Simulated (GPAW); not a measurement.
## K2Te (Fm-3m): G0W0 on several meshes in GPAW

Wanted: mesh dependence and cost of G0W0 for K2Te (Fm-3m).

Program: GPAW 26.7.0. Level of theory: LDA and many-body steps on it, plane waves. Results are calculated unless marked as measured.

The database entry behind the starting cell differs from later determinations by our own check (0.1 to 0.3 % short, probably kX units), so it need not match the best structure at ambient conditions.

## (1) The structure

Symmetry: Fm-3m, No. 225, cubic system. Conventional cell: a = 8.152 Å, b = 8.152 Å, c = 8.152 Å, α = 90.00°, β = 90.00°, γ = 90.00°. Nearest to K lie 4 Te at 3.53 Å. Nearest to Te lie 8 K at 3.53 Å. Farther neighbours and most contacts between anions are not listed.

Coordinates:

```cif
data_structure
_symmetry_space_group_name_H-M 'P 1'
_symmetry_Int_Tables_number 1
_cell_length_a 5.7643
_cell_length_b 5.7643
_cell_length_c 5.7643
_cell_angle_alpha 60.000
_cell_angle_beta 60.000
_cell_angle_gamma 60.000
_cell_volume 135.44
loop_
_atom_site_label
_atom_site_type_symbol
_atom_site_fract_x
_atom_site_fract_y
_atom_site_fract_z
_atom_site_occupancy
K1 K 0.25000 0.25000 0.25000 1
K2 K 0.75000 0.75000 0.75000 1
Te3 Te 0.00000 0.00000 0.00000 1
```

The cell and positions come from the Crystallography Open Database and are kept as given unless a step says otherwise. Spin-orbit coupling is left out unless a step names it.

## (2) Empty states on the mesh, 2×2×2 mesh, 465 bands

This step: GPAW 26.7.0; DFT, LDA, plane waves, PAW.

The sums over transitions need many empty states on a uniform mesh; this step solves for them.

Contents of run.py:

```python
import json
import numpy as np
from gpaw.mpi import world
from gpaw import GPAW

calc = GPAW('gs.gpw').fixed_density(kpts={'size': (2, 2, 2), 'gamma': True},
    parallel={'domain': 1, 'band': 1},
    txt='nscf.txt')
calc.diagonalize_full_hamiltonian(nbands=465)
calc.write('full.gpw', mode='all')
res = {}
kpts = calc.get_ibz_k_points()
res['kpts'] = kpts
res['eigenvalues'] = [calc.get_eigenvalues(kpt=k) for k in range(len(kpts))]
res['n_electrons'] = calc.get_number_of_electrons()

if world.rank == 0:
    with open('result.json', 'w') as f:
        json.dump(res, f, default=lambda x: x.tolist())
```

On the command line:

```
> mpirun -n 3 gpaw python run.py
```

Numbers of over 12 decimals in the logs are rounded to 6 here.

Log:

```text
Diagonalizing LCAO Hamiltonian
Converting LCAO to pw mode
convergence criteria:
- Maximum integral of absolute [eigenst]ate change: 4e-08 eV^2 / valence electron
maximum number of iterations: 100

SCF iterations
|iter     |     time |      energy | eigst |  dens |
|iter:   1|  |             | +1.64 |       |
|iter:   2|  |             | +0.13 |       |
|iter:   3|  |             | +0.07 |       |
[...]
|iter:  29|  |             | -7.00 |       |
|iter:  30|  |             | -7.21 |       |
|iter:  31|  |             | -7.53c|       |
SCF steps: 31
  __  _  _
 | _ |_)|_||  |
 |__||  | ||/\| - 26.7.0

Input parameters:
  mode=PW(ecut=450.000000),
  convergence={'density': 1e-06, 'bands': -3},
  gpts=array([30, 30, 30]),
  kpts=MonkhorstPack(size=(2, 2, 2), gamma=True),
  maxiter=100,
  nbands=19,
  occupations=Occupations(name='fermi-dirac', width=0.001, fixmagmom=False),
  parallel={'domain': 1, 'band': 1},
  xc=XC(name='LDA')
Matrix size: 2891x2891
# Writing to full.gpw (mode='all')
  [... matrices ...]

timing:  # [seconds]
  Total: 24.403  # ━━━━━━━━━━━━━━━━━━━━━━━━━━━━━━━━━━━━━━━━━━━━━━━━━━━━━━━━━━
```

Wall time 31 s (3 MPI ranks of Arm Neoverse V1, shared host); peak memory 2.1 GiB; 92 s of CPU time.

This step gave:

- gap: 1.971 eV
- k of the valence top: 0.5, 0.5, 0.5
- k of the conduction bottom: 0, 0, 0
- least direct gap: 2.027 eV
- k points computed: 3
- lowest point of the top converged band, above the valence top: 123.9723 eV

On this mesh the gap is 1.971 eV.

## (3) 2×2×2

G0W0 replaces the xc potential by the self-energy, built once from these orbitals. Only a window of levels is corrected, while the sums run over the empty bands that the input names.

This step: G0W0 on LDA, plane waves, PAW.

Contents of run.py:

```python
import json
import numpy as np
from gpaw.mpi import world
from gpaw.response.g0w0 import G0W0

gw = G0W0('full.gpw',
    filename='gw',
    kpts=[0, 2],
    bands=(10, 14),
    ecut=39,
    nbands=74,
    integrate_gamma='WS',
    ppa=True)
gw.calculate()
res = {mode: {k: v for k, v in r.items() if k != 'sigma_eskwn'}
       for mode, r in gw.all_results.items()}

if world.rank == 0:
    with open('result.json', 'w') as f:
        json.dump(res, f, default=lambda x: x.tolist())
```

On the command line:

```
> mpirun -n 4 gpaw python run.py
```

Log:

```text
Using integrator: PointIntegrator
FrequencyGridDescriptor(from 0.000+0.000j to 0.000+27.211j eV, 2 points)
Nonperiodic BCs:  [False False False]
Using integrator: PointIntegrator
FrequencyGridDescriptor(from 0.000+0.000j to 0.000+27.211j eV, 2 points)
Nonperiodic BCs:  [False False False]
  ___  _ _ _
 |   || | | |
 | | || | | |
 |__ ||_____|
 |___|

BZ k-points: Symmetries present (total): 48

  [... matrices ...]
8 k-points: 2 x 2 x 2 Monkhorst-Pack grid + [1/4,1/4,1/4]
3 k-points in the irreducible part of the Brillouin zone
       k-points in crystal coordinates                weights
   0:     0.00000000    0.00000000    0.00000000          1/8
   1:     0.50000000    0.50000000    0.00000000          3/8
   2:     0.50000000    0.50000000    0.50000000          4/8

Distributing spins, k-points and bands (1 x 2 x 4) over 4 processes
Number of blocks: 1

Quasi particle states:
k-points (IBZ indices): [0, 2]
Band range: (10, 14)
  [... matrices ...]
Computational parameters:
Plane wave cut-off: 39 eV
Number of bands: 74
Coulomb cutoff: None
Broadening: 0.1 eV

fxc modes: GW
Kernel: RPA
Using Godby-Needs plasmon-pole approximation:
  Fitting energy: i*E0, E0 = 1.000 Hartree
Summing all q:

Calculating screened Coulomb potential
No Coulomb truncation
FrequencyGridDescriptor(from 0.000+0.000j to 0.000+27.211j eV, 2 points)
Removing empty qpoint cache files...

Calculating chi0 body with:
    Ground state adapter containing:
    Number of spins: 1
    Number of kpoints: 8
    Number of irreducible kpoints: 3
    Number of completely occupied states: 12
    Number of partially occupied states: 12
    Occupied states memory: 4.94384765625 M / cpu

    Linear response parametrization:
    q_c: [0.0, 0.0, 0.0]
    Number of frequency points: 2
    Planewave cutoff: 39.0
    Number of bands: 74
    Number of planewaves: 65
    Broadening (eta): 1e-06
    comm.size: 4
    kncomm.size: 4
    blockcomm.size: 1

    Memory estimate of potentially large arrays:
        chi0_wGG: 0.128937 M / cpu
Integrating chi0 body.

Symmetries of q_c:
    Direct symmetries (Uq -> q): 48
    Indirect symmetries (TUq -> q): 0
In total 48 allowed symmetries.

  [... matrices ...]
3 groups of equivalent kpoints. 62.5% reduction.

Integral kind: response function
Integrating chi0 head and wings.

Symmetries of q_c:
    Direct symmetries (Uq -> q): 48
    Indirect symmetries (TUq -> q): 0
In total 48 allowed symmetries.

  [... matrices ...]
3 groups of equivalent kpoints. 62.5% reduction.

Integral kind: response function wings

Calculating chi0 body with:
    Ground state adapter containing:
    Number of spins: 1
    Number of kpoints: 8
    Number of irreducible kpoints: 3
    Number of completely occupied states: 12
    Number of partially occupied states: 12
    Occupied states memory: 4.94384765625 M / cpu

    Linear response parametrization:
[... the further q-points ...]

Results:
f:      Occupation numbers
eps:     KS-eigenvalues [eV]
vxc:     KS vxc [eV]
exx:     Exact exchange [eV]
sigma:   Self-energies [eV]
dsigma:  Self-energy derivatives
Z:       Renormalization factors
qp:      QP-energies [eV]

k-point 0 (0): (0.000, 0.000, 0.000)                GW
band       f     eps     vxc     exx   sigma  dsigma       Z      qp
                                                                   GW
  10   1.000   0.662 -12.171 -14.545   1.693  -0.247   0.802   0.116
  11   1.000   0.662 -12.171 -14.545   1.694  -0.247   0.802   0.116
  12   0.000   2.689  -7.477  -3.744  -2.856  -0.201   0.832   3.419
  13   0.000   5.572  -8.779  -3.869  -3.159  -0.216   0.823   7.012

k-point 1 (2): (0.500, 0.500, 0.500)                GW
band       f     eps     vxc     exx   sigma  dsigma       Z      qp
                                                                   GW
  10   1.000   0.718 -12.409 -14.799   1.711  -0.247   0.802   0.174
  11   1.000   0.718 -12.409 -14.799   1.711  -0.247   0.802   0.174
  12   0.000   4.508  -8.165  -4.002  -3.073  -0.210   0.827   5.409
  13   0.000   5.212  -7.685  -3.693  -2.968  -0.209   0.827   6.060
```

Run time: 7.3 s. Hardware: 4 MPI ranks; peak memory 1.3 GiB.

This step gave:

```
G0W0 gap on the points computed              : 3.245 eV
least direct G0W0 gap on the computed points : 3.303 eV
Z at the valence top                         : 0.8017
Z at the conduction bottom                   : 0.8324
starting gap on the mesh                     : 1.971 eV
k of the valence top                         : 0.5, 0.5, 0.5
k of the conduction bottom                   : 0, 0, 0
```

The gap on the mesh goes from 1.97 eV to 3.24 eV, a correction of +1.27 eV.

## (4) Empty states on the mesh, 4×4×4 mesh, 84 bands

This step: DFT, LDA, plane waves, PAW.

Contents of run.py:

```python
import json
import numpy as np
from gpaw.mpi import world
from gpaw import GPAW

calc = GPAW('gs.gpw').fixed_density(kpts={'size': (4, 4, 4), 'gamma': True},
    nbands=98,
    convergence={'bands': 84},
    txt='nscf.txt')
calc.write('full.gpw', mode='all')
res = {}
kpts = calc.get_ibz_k_points()
res['kpts'] = kpts
res['eigenvalues'] = [calc.get_eigenvalues(kpt=k) for k in range(len(kpts))]
res['n_electrons'] = calc.get_number_of_electrons()

if world.rank == 0:
    with open('result.json', 'w') as f:
        json.dump(res, f, default=lambda x: x.tolist())
```

On the command line:

```
> mpirun -n 4 gpaw python run.py
```

Log:

```text
Diagonalizing LCAO Hamiltonian
Converting LCAO to pw mode
convergence criteria:
- Maximum integral of absolute [eigenst]ate change: 4e-08 eV^2 / valence electron
maximum number of iterations: 100

SCF iterations
|iter     |     time |      energy | eigst |  dens |
|iter:   1|  |             | +3.91 |       |
|iter:   2|  |             | +2.66 |       |
|iter:   3|  |             | +1.50 |       |
[...]
|iter:  11|  |             | -6.78 |       |
|iter:  12|  |             | -7.29 |       |
|iter:  13|  |             | -7.87c|       |
SCF steps: 13
  __  _  _
 | _ |_)|_||  |
 |__||  | ||/\| - 26.7.0

Input parameters:
  mode=PW(ecut=450.000000),
  convergence={'bands': 84},
  gpts=array([30, 30, 30]),
  kpts=MonkhorstPack(size=(4, 4, 4), gamma=True),
  maxiter=100,
  nbands=98,
  occupations=Occupations(name='fermi-dirac', width=0.001, fixmagmom=False),
  parallel={},
  xc=XC(name='LDA')
# Writing to full.gpw (mode='all')
  [... matrices ...]

timing:  # [seconds]
  Total: 0.041  # ━━━━━━━━━━━━━━━━━━━━━━━━━━━━━━━━━━━━━━━━━━━━━━━━━━━━━━━━━━━
```

The job ended after 19 s (4 MPI ranks; peak memory 0.81 GiB; 76 s of CPU time).

This step gave:

```
gap                                                           : 1.971 eV
k of the valence top                                          : 0.5, 0.5, 0.5
k of the conduction bottom                                    : 0, 0, 0
least direct gap                                              : 2.027 eV
k points computed                                             : 8
lowest point of the top converged band, above the valence top : 33.61 eV
```

On this mesh the gap is 1.971 eV.

## (5) 4×4×4

This step: G0W0 on LDA, plane waves, PAW.

Contents of run.py:

```python
import json
import numpy as np
from gpaw.mpi import world
from gpaw.response.g0w0 import G0W0

gw = G0W0('full.gpw',
    filename='gw',
    kpts=[0, 7],
    bands=(10, 14),
    ecut=39,
    nbands=74,
    integrate_gamma='WS',
    ppa=True)
gw.calculate()
res = {mode: {k: v for k, v in r.items() if k != 'sigma_eskwn'}
       for mode, r in gw.all_results.items()}

if world.rank == 0:
    with open('result.json', 'w') as f:
        json.dump(res, f, default=lambda x: x.tolist())
```

On the command line:

```
> mpirun -n 4 gpaw python run.py
```

Log:

```text
Using integrator: PointIntegrator
FrequencyGridDescriptor(from 0.000+0.000j to 0.000+27.211j eV, 2 points)
Nonperiodic BCs:  [False False False]
Using integrator: PointIntegrator
FrequencyGridDescriptor(from 0.000+0.000j to 0.000+27.211j eV, 2 points)
Nonperiodic BCs:  [False False False]
  ___  _ _ _
 |   || | | |
 | | || | | |
 |__ ||_____|
 |___|

BZ k-points: Symmetries present (total): 48

  [... matrices ...]
64 k-points: 4 x 4 x 4 Monkhorst-Pack grid + [1/8,1/8,1/8]
8 k-points in the irreducible part of the Brillouin zone
       k-points in crystal coordinates                weights
   0:     0.00000000    0.00000000    0.00000000          1/64
   1:     0.25000000    0.25000000    0.00000000          6/64
   2:     0.25000000    0.25000000    0.25000000          8/64
[...]
6:     0.50000000    0.50000000    0.25000000         24/64
   7:     0.50000000    0.50000000    0.50000000          4/64

Distributing spins, k-points and bands (1 x 2 x 4) over 4 processes
Number of blocks: 1

Quasi particle states:
k-points (IBZ indices): [0, 7]
Band range: (10, 14)
  [... matrices ...]
Computational parameters:
Plane wave cut-off: 39 eV
Number of bands: 74
Coulomb cutoff: None
Broadening: 0.1 eV

fxc modes: GW
Kernel: RPA
Using Godby-Needs plasmon-pole approximation:
  Fitting energy: i*E0, E0 = 1.000 Hartree
Summing all q:

Calculating screened Coulomb potential
No Coulomb truncation
FrequencyGridDescriptor(from 0.000+0.000j to 0.000+27.211j eV, 2 points)
Removing empty qpoint cache files...

Calculating chi0 body with:
    Ground state adapter containing:
    Number of spins: 1
    Number of kpoints: 64
    Number of irreducible kpoints: 8
    Number of completely occupied states: 12
    Number of partially occupied states: 12
[...]
Number of frequency points: 2
    Planewave cutoff: 39.0
    Number of bands: 74
    Number of planewaves: 65
    Broadening (eta): 1e-06
    comm.size: 4
    kncomm.size: 4
    blockcomm.size: 1

    Memory estimate of potentially large arrays:
        chi0_wGG: 0.128937 M / cpu
Integrating chi0 body.

Symmetries of q_c:
    Direct symmetries (Uq -> q): 48
    Indirect symmetries (TUq -> q): 0
In total 48 allowed symmetries.

  [... matrices ...]
8 groups of equivalent kpoints. 87.5% reduction.

Integral kind: response function
Integrating chi0 head and wings.

Symmetries of q_c:
    Direct symmetries (Uq -> q): 48
    Indirect symmetries (TUq -> q): 0
In total 48 allowed symmetries.

  [... matrices ...]
8 groups of equivalent kpoints. 87.5% reduction.

Integral kind: response function wings

Calculating chi0 body with:
    Ground state adapter containing:
    Number of spins: 1
    Number of kpoints: 64
    Number of irreducible kpoints: 8
    Number of completely occupied states: 12
    Number of partially occupied states: 12
    Occupied states memory: 4.94384765625 M / cpu

    Linear response parametrization:
[... the further q-points ...]

Results:
f:      Occupation numbers
eps:     KS-eigenvalues [eV]
vxc:     KS vxc [eV]
exx:     Exact exchange [eV]
sigma:   Self-energies [eV]
dsigma:  Self-energy derivatives
Z:       Renormalization factors
qp:      QP-energies [eV]

k-point 0 (0): (0.000, 0.000, 0.000)                GW
band       f     eps     vxc     exx   sigma  dsigma       Z      qp
                                                                   GW
  10   1.000   0.662 -12.171 -14.361   1.567  -0.247   0.802   0.162
  11   1.000   0.662 -12.171 -14.361   1.567  -0.247   0.802   0.162
  12   0.000   2.689  -7.477  -4.095  -2.566  -0.191   0.840   3.374
[...]
k-point 1 (7): (0.500, 0.500, 0.500)                GW
band       f     eps     vxc     exx   sigma  dsigma       Z      qp
                                                                   GW
[...]
12   0.000   4.508  -8.165  -4.189  -2.900  -0.201   0.833   5.404
  13   0.000   5.212  -7.685  -3.700  -2.888  -0.205   0.830   6.123
```

Run time: 33 s. Hardware: 4 MPI ranks; peak memory 1.4 GiB; 2.2 min of CPU time.

This step gave:

- G0W0 gap on the points computed: 3.163 eV
- least direct G0W0 gap on the computed points: 3.212 eV
- Z at the valence top: 0.8020
- Z at the conduction bottom: 0.8398
- starting gap on the mesh: 1.971 eV
- k of the valence top: 0.5, 0.5, 0.5
- k of the conduction bottom: 0, 0, 0

Against G0W0 in GPAW (2×2×2 mesh, 74 bands, screening to 39 eV, Godby-Needs plasmon pole), the gap moves by −0.082 eV.

## (6) Side by side

Times are wall times on 4 MPI ranks of Arm Neoverse V1, shared host, good to a factor of about two.

```
  run   mesh  bands  screening cutoff (eV)  DFT gap (eV)  gap on the mesh (eV)  direct (eV)   time
2×2×2  2×2×2     74                     39         1.971                 3.245        3.303  7.3 s
4×4×4  4×4×4     74                     39         1.971                 3.163        3.212   33 s
```

## (7) Results

```
2×2×2        : 3.245 eV
4×4×4        : 3.163 eV
known limits : not at the basis limit; no spin-orbit coupling; coarse k mesh
```

In words: 4×4×4: −0.082 eV against 2×2×2. Bands and cutoff are finite, so the gap is not at the basis limit. The miss can reach some tenths of an eV and take either sign; the mesh is an error of its own. These stock PAW sets were not made for GW; the filled d or f shell of Te lies in the frozen core, which bears on start and correction. In the G0W0 runs levels were corrected at 2 k points alone, so a gap called «on the mesh» is the least over those, and an edge elsewhere would be missed. The 2×2×2 mesh is coarse for this cell, which bears on the long-range parts of exchange and screening. Mesh or cutoff lie under what a gap needs, so these runs test behaviour and cost; their gaps are not to be quoted. The many-body steps are scalar-relativistic: spin-orbit coupling is not in them.

[Paths, hosts, dates, memory and timing lines, banners, echoed tables and standing remarks are left out of the program output.]

[Logs are printed without paths, hosts, clocks, repeated set-up lines and the standing remarks that a program may print on its own settings, such as how far it seeks lower states.]

[Runs of the session that timed out or met a known fault of the program may be left out.]

[Hosts, paths, dates, database ids (printed as entryN), source tags and the programs' standing remarks are cut or masked in the printed files.]
